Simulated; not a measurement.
## Fermi-contact shifts in LiNiPO4

Wanted: contact shifts and dipolar anisotropies of 7Li, 31P and 17O in paramagnetic LiNiPO4 at 330 K.

Program: an electronic-structure code. Level of theory: DFT, PBEsol+U, plane-wave PAW, default files (PAW set soft_2), collinear spin, scalar-relativistic. Results are calculated unless marked as measured.

**1. Starting point**

Symmetry: P2_12_12_1, No. 19, orthorhombic system. The conventional cell has a = 4.833 Å, b = 6.397 Å, c = 9.863 Å, α = 90.00°, β = 90.00°, γ = 90.00°. Nearest to Ni lie 6 O at 1.99 to 2.41 Å. Nearest to P lie 4 O at 1.54 to 1.58 Å. O has 1 P at 1.57 Å and 1 Li at 2.09 Å and 2 Ni at 2.16 to 2.41 Å nearest. Nearest to O lie 1 P at 1.58 Å and 2 Ni at 2.15 Å and 1 Li at 2.21 Å. O has 1 P at 1.54 Å and 1 Ni at 2.05 Å and 2 Li at 2.10 to 2.52 Å nearest. O has 1 P at 1.55 Å and 1 Ni at 1.99 Å and 2 Li at 2.11 to 2.41 Å nearest. Farther neighbours and most contacts between anions are not listed.

The cell is a computed entry of the Materials Project; it need not be the form that is stable at ambient conditions. The atoms were relaxed beforehand at this level of theory at fixed cell, with all moments parallel.

**2. Saturated spin state**

The hyperfine field is read from the state with all Ni moments parallel, which stands for the saturated paramagnet. A Hubbard U holds the open shell closer to the ion than the plain functional does, which changes how much spin reaches the ligands.

The input, input.yaml:

```yaml
crystal:
  lattice:
    - [4.83326, 0.0, 0.0]
    - [0.0, 6.397438, 0.0]
    - [0.0, 0.0, 9.863151]
  atoms:
    - { symbol: Ni, position: [0.4790456923, 0.4847224959, 0.9764165926], spin: 2.0 }
    - { symbol: Ni, position: [0.5209543077, 0.9847224959, 0.5235834074], spin: 2.0 }
    - { symbol: Ni, position: [0.0209543077, 0.5152775041, 0.4764165926], spin: 2.0 }
    - { symbol: Ni, position: [0.9790456923, 0.0152775041, 0.0235834074], spin: 2.0 }
    - { symbol: P, position: [0.4133187964, 0.0026697164, 0.846177198] }
    - { symbol: P, position: [0.5866812036, 0.5026697164, 0.653822802] }
    - { symbol: P, position: [0.0866812036, 0.9973302836, 0.346177198] }
    - { symbol: P, position: [0.9133187964, 0.4973302836, 0.153822802] }
    - { symbol: O, position: [0.2669794231, 0.8138226844, 0.9177718453] }
    - { symbol: O, position: [0.277918348, 0.2008161379, 0.9153475115] }
    - { symbol: O, position: [0.7320083562, 0.9985193939, 0.8548023007] }
    - { symbol: O, position: [0.689901274, 0.5062461611, 0.8031007429] }
    - { symbol: O, position: [0.310098726, 1.0062461611, 0.6968992571] }
    - { symbol: O, position: [0.2679916438, 0.4985193939, 0.6451976993] }
    - { symbol: O, position: [0.722081652, 0.7008161379, 0.5846524885] }
    - { symbol: O, position: [0.7330205769, 0.3138226844, 0.5822281547] }
    - { symbol: O, position: [0.2330205769, 0.1861773156, 0.4177718453] }
    - { symbol: O, position: [0.222081652, 0.7991838621, 0.4153475115] }
    - { symbol: O, position: [0.7679916438, 0.0014806061, 0.3548023007] }
    - { symbol: O, position: [0.810098726, 0.4937538389, 0.3031007429] }
    - { symbol: O, position: [0.189901274, -0.0062461611, 0.1968992571] }
    - { symbol: O, position: [0.2320083562, 0.5014806061, 0.1451976993] }
    - { symbol: O, position: [0.777918348, 0.2991838621, 0.0846524885] }
    - { symbol: O, position: [0.7669794231, 0.6861773156, 0.0822281547] }
    - { symbol: Li, position: [0.96760001, 0.7556137573, 0.7700614188] }
    - { symbol: Li, position: [0.03239999, 0.2556137573, 0.7299385812] }
    - { symbol: Li, position: [0.53239999, 0.2443862427, 0.2700614188] }
    - { symbol: Li, position: [0.46760001, 0.7443862427, 0.2299385812] }
magnetization:
  spin_polarized: true
kpoints:
  mp_grid: { grid: [5, 4, 3] }
scf:
  lower_state_search: "off"
  occupations: { method: fermi_dirac, width: 0.02 }
hamiltonian:
  xc: pbesol
  hubbard: [{ species: Ni, l: d, u_eff: 5 }]
output:
  efg:
    contact_densities: true
    quadrupole_moments_barn: { Ni: 0.162, O: -0.02558, Li: -0.0401 }
  forces: false
  write_density: true
  write_potential: true
  elf: true
  volumetric_format: npy
```

Started as:

```bash
> dft run input.yaml --threads 4 --pin off --max-ram 16384MiB --backend cpu --events-out ev --progress --plain --runs-dir out
```

Numbers of over 12 decimals in the logs are rounded to 6 here.

The log of the run:

```text
[a pick of lines, long numbers rounded; other set-up, energy and force rows are left out]
Functional definition: PBEsol
Crystal: 28 atoms, lattice volume = 304.973 Å³
Basis set: ecut = 420 eV, 5973 PW (Γ)
Symmetry: 4 space group operations
Magnetic group: BNS 19.25 (UNI 123), of the structure as read, at distance tolerance 6.7e-5 Å
k-points: 18 of 60 (time reversal used)
Functional: x = pbesol(κ = 0.804, μ = 0.123457), c = pbesol(β = 0.046)
SCF iter   1: F=—  HF=-36022.544097 eV  |F-HF|=—  |Δ(HF+E_count)|=         —  Δρ=2.77e-1 (↑7.62e-2 ↓2.77e-1)  dr2=3.10e2  dr2_m=3.05e1  M=1.429 μB ∫|m|=1.461 μB  β_m=0.30  ethr=3.10e-3  ⟨swp⟩=6.8  Hψ=21015  notcnv=0  defer=250
preconditioner: auto → Kerker (q_TF=auto, 2.543 Å⁻¹)  [metal: Δε(μ)=0.007 eV  Ē_g=16.130 eV  σ=0.020 eV  W_gap=0.08  n_scr=84 (ndim 8)  ℏωp=26.9 eV  f_vac=0.005  D(μ)=33.98/eV (n_scr^D=472)]
SCF iter   2: F=—  HF=-35971.311237 eV  |F-HF|=—  |Δ(HF+E_count)|=    5.12e1  Δρ=5.60e-2 (↑4.75e-2 ↓5.60e-2)  dr2=1.91e1  dr2_m=3.29e0  M=8.000 μB ∫|m|=8.037 μB  β_m=0.30  ethr=3.10e-3  ⟨swp⟩=4.0  Hψ=11520  notcnv=0  defer=837
preconditioner: auto → Resta (q_TF=auto, 2.543 Å⁻¹)  ε∞=4.3  [insulator: Δε(μ)=0.122 eV  Ē_g=14.895 eV  σ=0.020 eV  W_gap=0.91  n_scr=84 (ndim 8)  ℏωp=26.9 eV  f_vac=0.006  D(μ)=0.51/eV (n_scr^D=0)  ε∞_Penn≈4.3]
SCF iter   3: F=—  HF=-35968.814220 eV  |F-HF|=—  |Δ(HF+E_count)|=    2.50e0  Δρ=3.86e-2 (↑2.83e-2 ↓3.86e-2)  dr2=7.26e0  dr2_m=1.12e0  M=8.000 μB ∫|m|=8.080 μB  β_m=0.55  ethr=3.10e-3  ⟨swp⟩=2.5  Hψ=8063  notcnv=0  defer=928
SCF iter   4: F=—  HF=-35972.326972 eV  |F-HF|=—  |Δ(HF+E_count)|=    3.51e0  Δρ=2.30e-2 (↑6.56e-3 ↓2.30e-2)  dr2=1.07e0  dr2_m=3.96e-1  M=8.000 μB ∫|m|=8.188 μB  β_m=0.78  ethr=3.10e-3  ⟨swp⟩=3.0  Hψ=9250  notcnv=0  defer=924
SCF iter   5: F=—  HF=-35973.518903 eV  |F-HF|=—  |Δ(HF+E_count)|=    1.19e0  Δρ=1.27e-2 (↑1.26e-2 ↓1.27e-2)  dr2=1.18e0  dr2_m=9.25e-3  M=8.000 μB ∫|m|=8.146 μB  β_m=0.65  ethr=5.33e-4  ⟨swp⟩=3.5  Hψ=8546  notcnv=0  defer=924
SCF iter   6: F=—  HF=-35973.216989 eV  |F-HF|=—  |Δ(HF+E_count)|=   3.02e-1  Δρ=5.56e-3 (↑1.90e-3 ↓5.56e-3)  dr2=9.68e-2  dr2_m=1.52e-2  M=8.000 μB ∫|m|=8.153 μB  β_m=0.59  ethr=5.33e-4  ⟨swp⟩=2.8  Hψ=8576  notcnv=0  defer=924
SCF iter   7: F=—  HF=-35973.228266 eV  |F-HF|=—  |Δ(HF+E_count)|=   1.13e-2  Δρ=1.53e-3 (↑1.18e-3 ↓1.53e-3)  dr2=8.47e-3  dr2_m=1.20e-3  M=8.000 μB ∫|m|=8.140 μB  β_m=0.65  ethr=4.84e-5  ⟨swp⟩=3.2  Hψ=8259  notcnv=0  defer=924
SCF iter   8: F=—  HF=-35973.233009 eV  |F-HF|=—  |Δ(HF+E_count)|=   4.74e-3  Δρ=7.41e-4 (↑3.85e-4 ↓7.41e-4)  dr2=2.10e-3  dr2_m=2.75e-4  M=8.000 μB ∫|m|=8.136 μB  β_m=0.83  ethr=4.23e-6  ⟨swp⟩=2.4  Hψ=7105  notcnv=0  defer=926
SCF iter   9: F=—  HF=-35973.235232 eV  |F-HF|=—  |Δ(HF+E_count)|=   2.22e-3  Δρ=3.29e-4 (↑1.33e-4 ↓3.29e-4)  dr2=2.59e-4  dr2_m=6.49e-5  M=8.000 μB ∫|m|=8.132 μB  β_m=0.91  ethr=1.05e-6  ⟨swp⟩=2.1  Hψ=7046  notcnv=0  defer=926
SCF iter  10: F=—  HF=-35973.235600 eV  |F-HF|=—  |Δ(HF+E_count)|=   3.68e-4  Δρ=2.30e-4 (↑1.49e-4 ↓2.30e-4)  dr2=2.32e-4  dr2_m=2.04e-5  M=8.000 μB ∫|m|=8.132 μB  β_m=0.92  ethr=1.30e-7  ⟨swp⟩=2.9  Hψ=7194  notcnv=0  defer=926
[...]
SCF iter  15: F=—  HF=-35973.236019 eV  |F-HF|=—  |Δ(HF+E_count)|=   1.96e-5  Δρ=5.60e-5 (↑3.98e-5 ↓5.60e-5)  dr2=1.51e-5  dr2_m=5.48e-7  M=8.000 μB ∫|m|=8.132 μB  β_m=0.83  ethr=2.44e-9  ⟨swp⟩=3.0  Hψ=8158  notcnv=0  defer=926
SCF iter  16: F=—  HF=-35973.236027 eV  |F-HF|=—  |Δ(HF+E_count)|=   7.44e-6  Δρ=2.29e-5 (↑1.06e-5 ↓2.29e-5)  dr2=1.50e-6  dr2_m=2.35e-7  M=8.000 μB ∫|m|=8.132 μB  β_m=0.92  ethr=2.44e-9  ⟨swp⟩=2.4  Hψ=7538  notcnv=0  defer=926
SCF iter  17: F=—  HF=-35973.236030 eV  |F-HF|=—  |Δ(HF+E_count)|=   3.39e-6  Δρ=1.34e-5 (↑8.98e-6 ↓1.34e-5)  dr2=8.70e-7  dr2_m=6.31e-8  M=8.000 μB ∫|m|=8.132 μB  β_m=0.94  ethr=7.48e-10  ⟨swp⟩=3.0  Hψ=8091  notcnv=0  defer=926
SCF iter  18: F=—  HF=-35973.236031 eV  |F-HF|=—  |Δ(HF+E_count)|=   1.12e-6  Δρ=8.79e-6 (↑4.86e-6 ↓8.79e-6)  dr2=2.81e-7  dr2_m=2.97e-8  M=8.000 μB ∫|m|=8.132 μB  β_m=0.97  ethr=4.35e-10  ⟨swp⟩=2.4  Hψ=7478  notcnv=0  defer=926
iter 19 met the thresholds in force, and the SCF goes on: an eigenvalue changes by 0.18 meV, over its tolerance of 0.06 meV (output.eigenvalues, Limitations)
SCF iter  19: F=-35973.236032 eV  HF=-35973.236032 eV  |F-HF|=7.57e-8  |Δ(HF+E_count)|=   5.55e-7  Δρ=4.73e-6 (↑1.52e-6 ↓4.73e-6)  dr2=2.99e-8  dr2_m=1.39e-8  M=8.000 μB ∫|m|=8.132 μB  β_m=0.99  ethr=5.00e-11  ⟨swp⟩=15.1  Hψ=28028  notcnv=0
iter 20 met the thresholds in force, and the SCF goes on: an eigenvalue changes by 0.18 meV, over its tolerance of 0.06 meV (output.eigenvalues, Limitations)
SCF iter  20: F=-35973.236032 eV  HF=-35973.236032 eV  |F-HF|=6.16e-9  |Δ(HF+E_count)|=   3.34e-7  Δρ=3.94e-6 (↑2.06e-6 ↓3.94e-6)  dr2=4.44e-8  dr2_m=7.36e-9  M=8.000 μB ∫|m|=8.132 μB  β_m=1.00  ethr=1.49e-11  ⟨swp⟩=1.8  Hψ=13160  notcnv=0
SCF iter  21: F=-35973.236032 eV  HF=-35973.236032 eV  |F-HF|=1.99e-7  |Δ(HF+E_count)|=   1.30e-7  Δρ=5.59e-6 (↑4.77e-6 ↓5.59e-6)  dr2=2.45e-7  dr2_m=5.16e-9  M=8.000 μB ∫|m|=8.132 μB  β_m=1.00  ethr=1.49e-11  ⟨swp⟩=3.2  Hψ=9007  notcnv=0  κ⁻¹=1.0e0(r=1)
[...]
electrostatic potential = -620.447474 V   contact ρ = 2142.988273 e/Å³   contact ρ_s (e/Å³): all electrons +0.788092, valence +0.899350
  atom  11  O  V_zz =    +9.176261   η = 0.3686   by run symmetry: allowed   C_q = -5.6757 MHz
            electrostatic potential = -620.494793 V   contact ρ = 2142.476635 e/Å³   contact ρ_s (e/Å³): all electrons +0.402757, valence +0.438359
  atom  12  O  V_zz =    +8.734116   η = 0.5042   by run symmetry: allowed   C_q = -5.4022 MHz
            electrostatic potential = -620.697616 V   contact ρ = 2142.514668 e/Å³   contact ρ_s (e/Å³): all electrons +0.447772, valence +0.496775
  atom  13  O  V_zz =    +8.734116   η = 0.5042   by run symmetry: allowed   C_q = -5.4022 MHz
            electrostatic potential = -620.697616 V   contact ρ = 2142.514668 e/Å³   contact ρ_s (e/Å³): all electrons +0.447772, valence +0.496775
  atom  14  O  V_zz =    +9.176261   η = 0.3686   by run symmetry: allowed   C_q = -5.6757 MHz
            electrostatic potential = -620.494793 V   contact ρ = 2142.476635 e/Å³   contact ρ_s (e/Å³): all electrons +0.402757, valence +0.438359
  atom  15  O  V_zz =    +8.007517   η = 0.7980   by run symmetry: allowed   C_q = -4.9528 MHz
            electrostatic potential = -620.447474 V   contact ρ = 2142.988273 e/Å³   contact ρ_s (e/Å³): all electrons +0.788092, valence +0.899350
  atom  16  O  V_zz =    +7.715194   η = 0.7747   by run symmetry: allowed   C_q = -4.7720 MHz
            electrostatic potential = -620.690524 V   contact ρ = 2143.399035 e/Å³   contact ρ_s (e/Å³): all electrons +0.559697, valence +0.652181
  atom  17  O  V_zz =    +7.715194   η = 0.7747   by run symmetry: allowed   C_q = -4.7720 MHz
            electrostatic potential = -620.690524 V   contact ρ = 2143.399035 e/Å³   contact ρ_s (e/Å³): all electrons +0.559697, valence +0.652181
  atom  18  O  V_zz =    +8.007517   η = 0.7980   by run symmetry: allowed   C_q = -4.9528 MHz
            electrostatic potential = -620.447474 V   contact ρ = 2142.988273 e/Å³   contact ρ_s (e/Å³): all electrons +0.788092, valence +0.899350
  atom  19  O  V_zz =    +9.176261   η = 0.3686   by run symmetry: allowed   C_q = -5.6757 MHz
            electrostatic potential = -620.494793 V   contact ρ = 2142.476635 e/Å³   contact ρ_s (e/Å³): all electrons +0.402757, valence +0.438359
  atom  20  O  V_zz =    +8.734116   η = 0.5042   by run symmetry: allowed   C_q = -5.4022 MHz
            electrostatic potential = -620.697616 V   contact ρ = 2142.514668 e/Å³   contact ρ_s (e/Å³): all electrons +0.447772, valence +0.496775
  atom  21  O  V_zz =    +8.734116   η = 0.5042   by run symmetry: allowed   C_q = -5.4022 MHz
            electrostatic potential = -620.697616 V   contact ρ = 2142.514668 e/Å³   contact ρ_s (e/Å³): all electrons +0.447772, valence +0.496775
  atom  22  O  V_zz =    +9.176261   η = 0.3686   by run symmetry: allowed   C_q = -5.6757 MHz
            electrostatic potential = -620.494793 V   contact ρ = 2142.476635 e/Å³   contact ρ_s (e/Å³): all electrons +0.402757, valence +0.438359
  atom  23  O  V_zz =    +8.007517   η = 0.7980   by run symmetry: allowed   C_q = -4.9528 MHz
            electrostatic potential = -620.447474 V   contact ρ = 2142.988273 e/Å³   contact ρ_s (e/Å³): all electrons +0.788092, valence +0.899350
  atom  24  O  V_zz =    +7.715194   η = 0.7747   by run symmetry: allowed   C_q = -4.7720 MHz
            electrostatic potential = -620.690524 V   contact ρ = 2143.399035 e/Å³   contact ρ_s (e/Å³): all electrons +0.559697, valence +0.652181
  atom  25  Li V_zz =    -0.071356   η = 0.5364   by run symmetry: allowed   C_q = +0.0692 MHz
            electrostatic potential = -168.633300 V   contact ρ = 92.861158 e/Å³   contact ρ_s (e/Å³): all electrons -0.002508, valence -0.002477
  atom  26  Li V_zz =    -0.071356   η = 0.5364   by run symmetry: allowed   C_q = +0.0692 MHz
            electrostatic potential = -168.633300 V   contact ρ = 92.861158 e/Å³   contact ρ_s (e/Å³): all electrons -0.002508, valence -0.002477
  atom  27  Li V_zz =    -0.071356   η = 0.5364   by run symmetry: allowed   C_q = +0.0692 MHz
            electrostatic potential = -168.633300 V   contact ρ = 92.861158 e/Å³   contact ρ_s (e/Å³): all electrons -0.002508, valence -0.002477
  atom  28  Li V_zz =    -0.071356   η = 0.5364   by run symmetry: allowed   C_q = +0.0692 MHz
            electrostatic potential = -168.633300 V   contact ρ = 92.861158 e/Å³   contact ρ_s (e/Å³): all electrons -0.002508, valence -0.002477
--- Band table (eV; the first three rows and the last of 36) ---
  k-point 0 ↑: bands = ["-98.3020", "-98.3020", "-98.3020", "-98.3020", "-58.8909", "-58.8909", "-58.8907", "-58.8907", "-58.7917", "-58.7917", "-58.7917", "-58.7917", "-58.7502", "-58.7502", "-58.7501", "-58.7501", "-37.3252", "-37.3252", "-37.3212", "-37.3211", "-15.2138", "-15.0223", "-14.9818", "-14.9141", "-12.6663", "-12.6271", "-12.6188", "-12.5993", "-12.5578", "-12.4078", "-12.3981", "-12.3893", "-12.3882",  [...]
  k-point 1 ↑: bands = ["-98.3020", "-98.3020", "-98.3020", "-98.3020", "-58.8909", "-58.8909", "-58.8907", "-58.8907", "-58.7917", "-58.7917", "-58.7917", "-58.7917", "-58.7502", "-58.7502", "-58.7501", "-58.7501", "-37.3252", "-37.3252", "-37.3211", "-37.3211", "-15.1808", "-15.0981", "-14.9377", "-14.9169", "-12.6597", "-12.6416", "-12.5878", "-12.5701", "-12.5646", "-12.4751", "-12.3942", "-12.3843", "-12.3688",  [...]
  k-point 2 ↑: bands = ["-98.3020", "-98.3020", "-98.3020", "-98.3020", "-58.8909", "-58.8909", "-58.8907", "-58.8907", "-58.7917", "-58.7917", "-58.7917", "-58.7917", "-58.7502", "-58.7502", "-58.7501", "-58.7501", "-37.3246", "-37.3246", "-37.3218", "-37.3217", "-15.1724", "-15.0130", "-14.9863", "-14.9586", "-12.6606", "-12.6213", "-12.6090", "-12.6021", "-12.5819", "-12.4873", "-12.4031", "-12.3717", "-12.3570",  [...]
  k-point 17 ↓: bands = ["-96.1170", "-96.1170", "-96.1170", "-96.1170", "-56.7432", "-56.7432", "-56.7431", "-56.7431", "-56.6702", "-56.6702", "-56.6702", "-56.6702", "-56.6075", "-56.6075", "-56.6075", "-56.6075", "-37.3236", "-37.3236", "-37.3236", "-37.3236", "-14.8832", "-14.8832", "-14.8564", "-14.8564", "-12.7135", "-12.7135", "-12.7041", "-12.7041", "-12.3780", "-12.3780", "-12.3301", "-12.3301", "-12.1738", [...]
Occupation matrices written to <dir>
[key lines of the parts left out:]
SCF converged after 22 iterations
Magnetization: 8.0000 μB (104.0000 up, 96.0000 down)
Free energy (F): -35973.236032 eV
Fermi energy:    6.706508 eV
```

Wall time 2.7 min (4 threads of Arm Neoverse V1, shared host); peak memory 2 GiB.

The cell holds 8.00 μB on 4 Ni, so S = 1.00. The contact field is B = (2μ₀/3) μB ρ_s, 7.769 T for 1 e/Å³, and A_iso = γB/(2πS) sums over all ions. The valence part leaves out the polarisation of the shells that the files keep in the core (H has none; for Li and Na most or all inner electrons count as valence):

| site | atom | atoms in cell | links to Ni | field (T) | valence part (T) | A_iso (MHz) |
| --- | --- | --- | --- | --- | --- | --- |
| Li | 25 | 4 | 6 Ni through links of 90 to 98° (4), 108 to 110° (2) and 121 to 124° (2) | -0.0195 | -0.0192 | -0.322 |
| P | 5 | 4 | 5 Ni through links of 93° (2) and 126 to 130° (4) | 0.940 | 0.928 | 16.2 |
| O(1) | 9 | 4 | bonded to 2 Ni at 2.16 to 2.41 Å | 4.35 | 5.07 | -25.1 |
| O(2) | 10 | 4 | bonded to 2 Ni at 2.15 Å | 6.12 | 6.99 | -35.4 |
| O(3) | 11 | 4 | bonded to 1 Ni at 2.05 Å | 3.13 | 3.41 | -18.1 |
| O(4) | 12 | 4 | bonded to 1 Ni at 1.99 Å | 3.48 | 3.86 | -20.1 |

Spin density in the ac plane at fractional y = 0.001, with atoms of Ni and P and O within 0.2 Å of it.

Values in e/Å³, 24 rows by 14 columns, each cell a mean:
```
0.2 0.1 0.0 0.0 0.0 0.0 0.0 0.0 0.0 0.0 0.0 0.0 0.4 0.9
0.0 0.0 0.0 0.0 0.0 0.0 0.0 0.0 0.0 0.0 0.0 0.0 0.0 0.1
0.0 0.0 0.0 0.0 0.0 0.0 0.0 0.0 0.0 0.0 0.1 0.0 0.0 0.0
0.0 0.0 0.0 0.0 0.0 0.0 0.0 0.0 0.0 0.0 0.0 0.0 0.0 0.0
0.0 0.0 0.0 0.0 0.0 0.0 0.0 0.0 0.0 0.0 0.0 0.0 0.0 0.0
0.0 0.0 0.0 0.0 0.0 0.0 0.0 0.0 0.0 0.0 0.0 0.0 0.0 0.0
0.0 0.0 0.0 0.0 0.0 0.0 0.0 0.0 0.0 0.0 0.0 0.0 0.0 0.0
0.0 0.0 0.0 0.0 0.1 0.1 0.0 0.0 0.0 0.0 0.0 0.0 0.0 0.0
0.0 0.0 0.0 0.0 0.0 0.0 0.0 0.0 0.0 0.0 0.0 0.0 0.0 0.0
0.0 0.0 0.0 0.0 0.0 0.1 0.3 0.2 0.0 0.0 0.0 0.0 0.0 0.0
0.0 0.0 0.0 0.0 0.0 0.1 1.4 2.8 1.3 0.1 0.0 0.0 0.0 0.0
0.0 0.0 0.0 0.0 0.0 0.0 1.5 4.3 2.1 0.1 0.0 0.0 0.0 0.0
0.0 0.0 0.0 0.0 0.0 0.0 0.1 0.5 0.8 0.1 0.0 0.0 0.0 0.0
0.0 0.0 0.0 0.0 0.0 0.0 0.0 0.0 0.1 0.0 0.0 0.0 0.0 0.0
0.0 0.0 0.0 0.0 0.0 0.0 0.0 0.0 0.0 0.0 0.1 0.0 0.0 0.0
0.0 0.0 0.0 0.0 0.0 0.0 0.0 0.0 0.0 0.0 0.0 0.0 0.0 0.0
0.0 0.0 0.0 0.0 0.0 0.0 0.0 0.0 0.0 0.0 0.0 0.0 0.0 0.0
0.0 0.0 0.0 0.0 0.0 0.0 0.0 0.0 0.0 0.0 0.0 0.0 0.0 0.0
0.0 0.0 0.0 0.0 0.0 0.0 0.0 0.0 0.0 0.0 0.0 0.0 0.0 0.0
0.0 0.0 0.1 0.0 0.0 0.0 0.0 0.0 0.0 0.0 0.0 0.0 0.0 0.0
0.0 0.0 0.0 0.0 0.0 0.0 0.0 0.0 0.0 0.0 0.0 0.0 0.0 0.0
0.4 0.2 0.0 0.0 0.0 0.0 0.0 0.0 0.0 0.0 0.0 0.0 0.0 0.1
2.6 0.5 0.0 0.0 0.0 0.0 0.0 0.0 0.0 0.0 0.0 0.0 0.4 2.1
3.5 0.4 0.0 0.0 0.0 0.0 0.0 0.0 0.0 0.0 0.0 0.0 0.6 3.7
```
Columns run along a (4.8 Å), rows up along c (9.9 Å). Atoms in or near the plane, at fractional coordinates: Ni at (0.52, 0.52), Ni at (0.98, 0.02), P at (0.41, 0.85), P at (0.09, 0.35), O at (0.73, 0.85), O at (0.31, 0.70), O at (0.77, 0.35), O at (0.19, 0.20).

(Part 1 of 2 ends here.)

[Logs are printed without paths, hosts, clocks, repeated set-up lines and the standing remarks that a program may print on its own settings, such as how far it seeks lower states.]

[Hosts, paths, dates, database ids (printed as entryN), source tags and the programs' standing remarks are cut or masked in the printed files.]
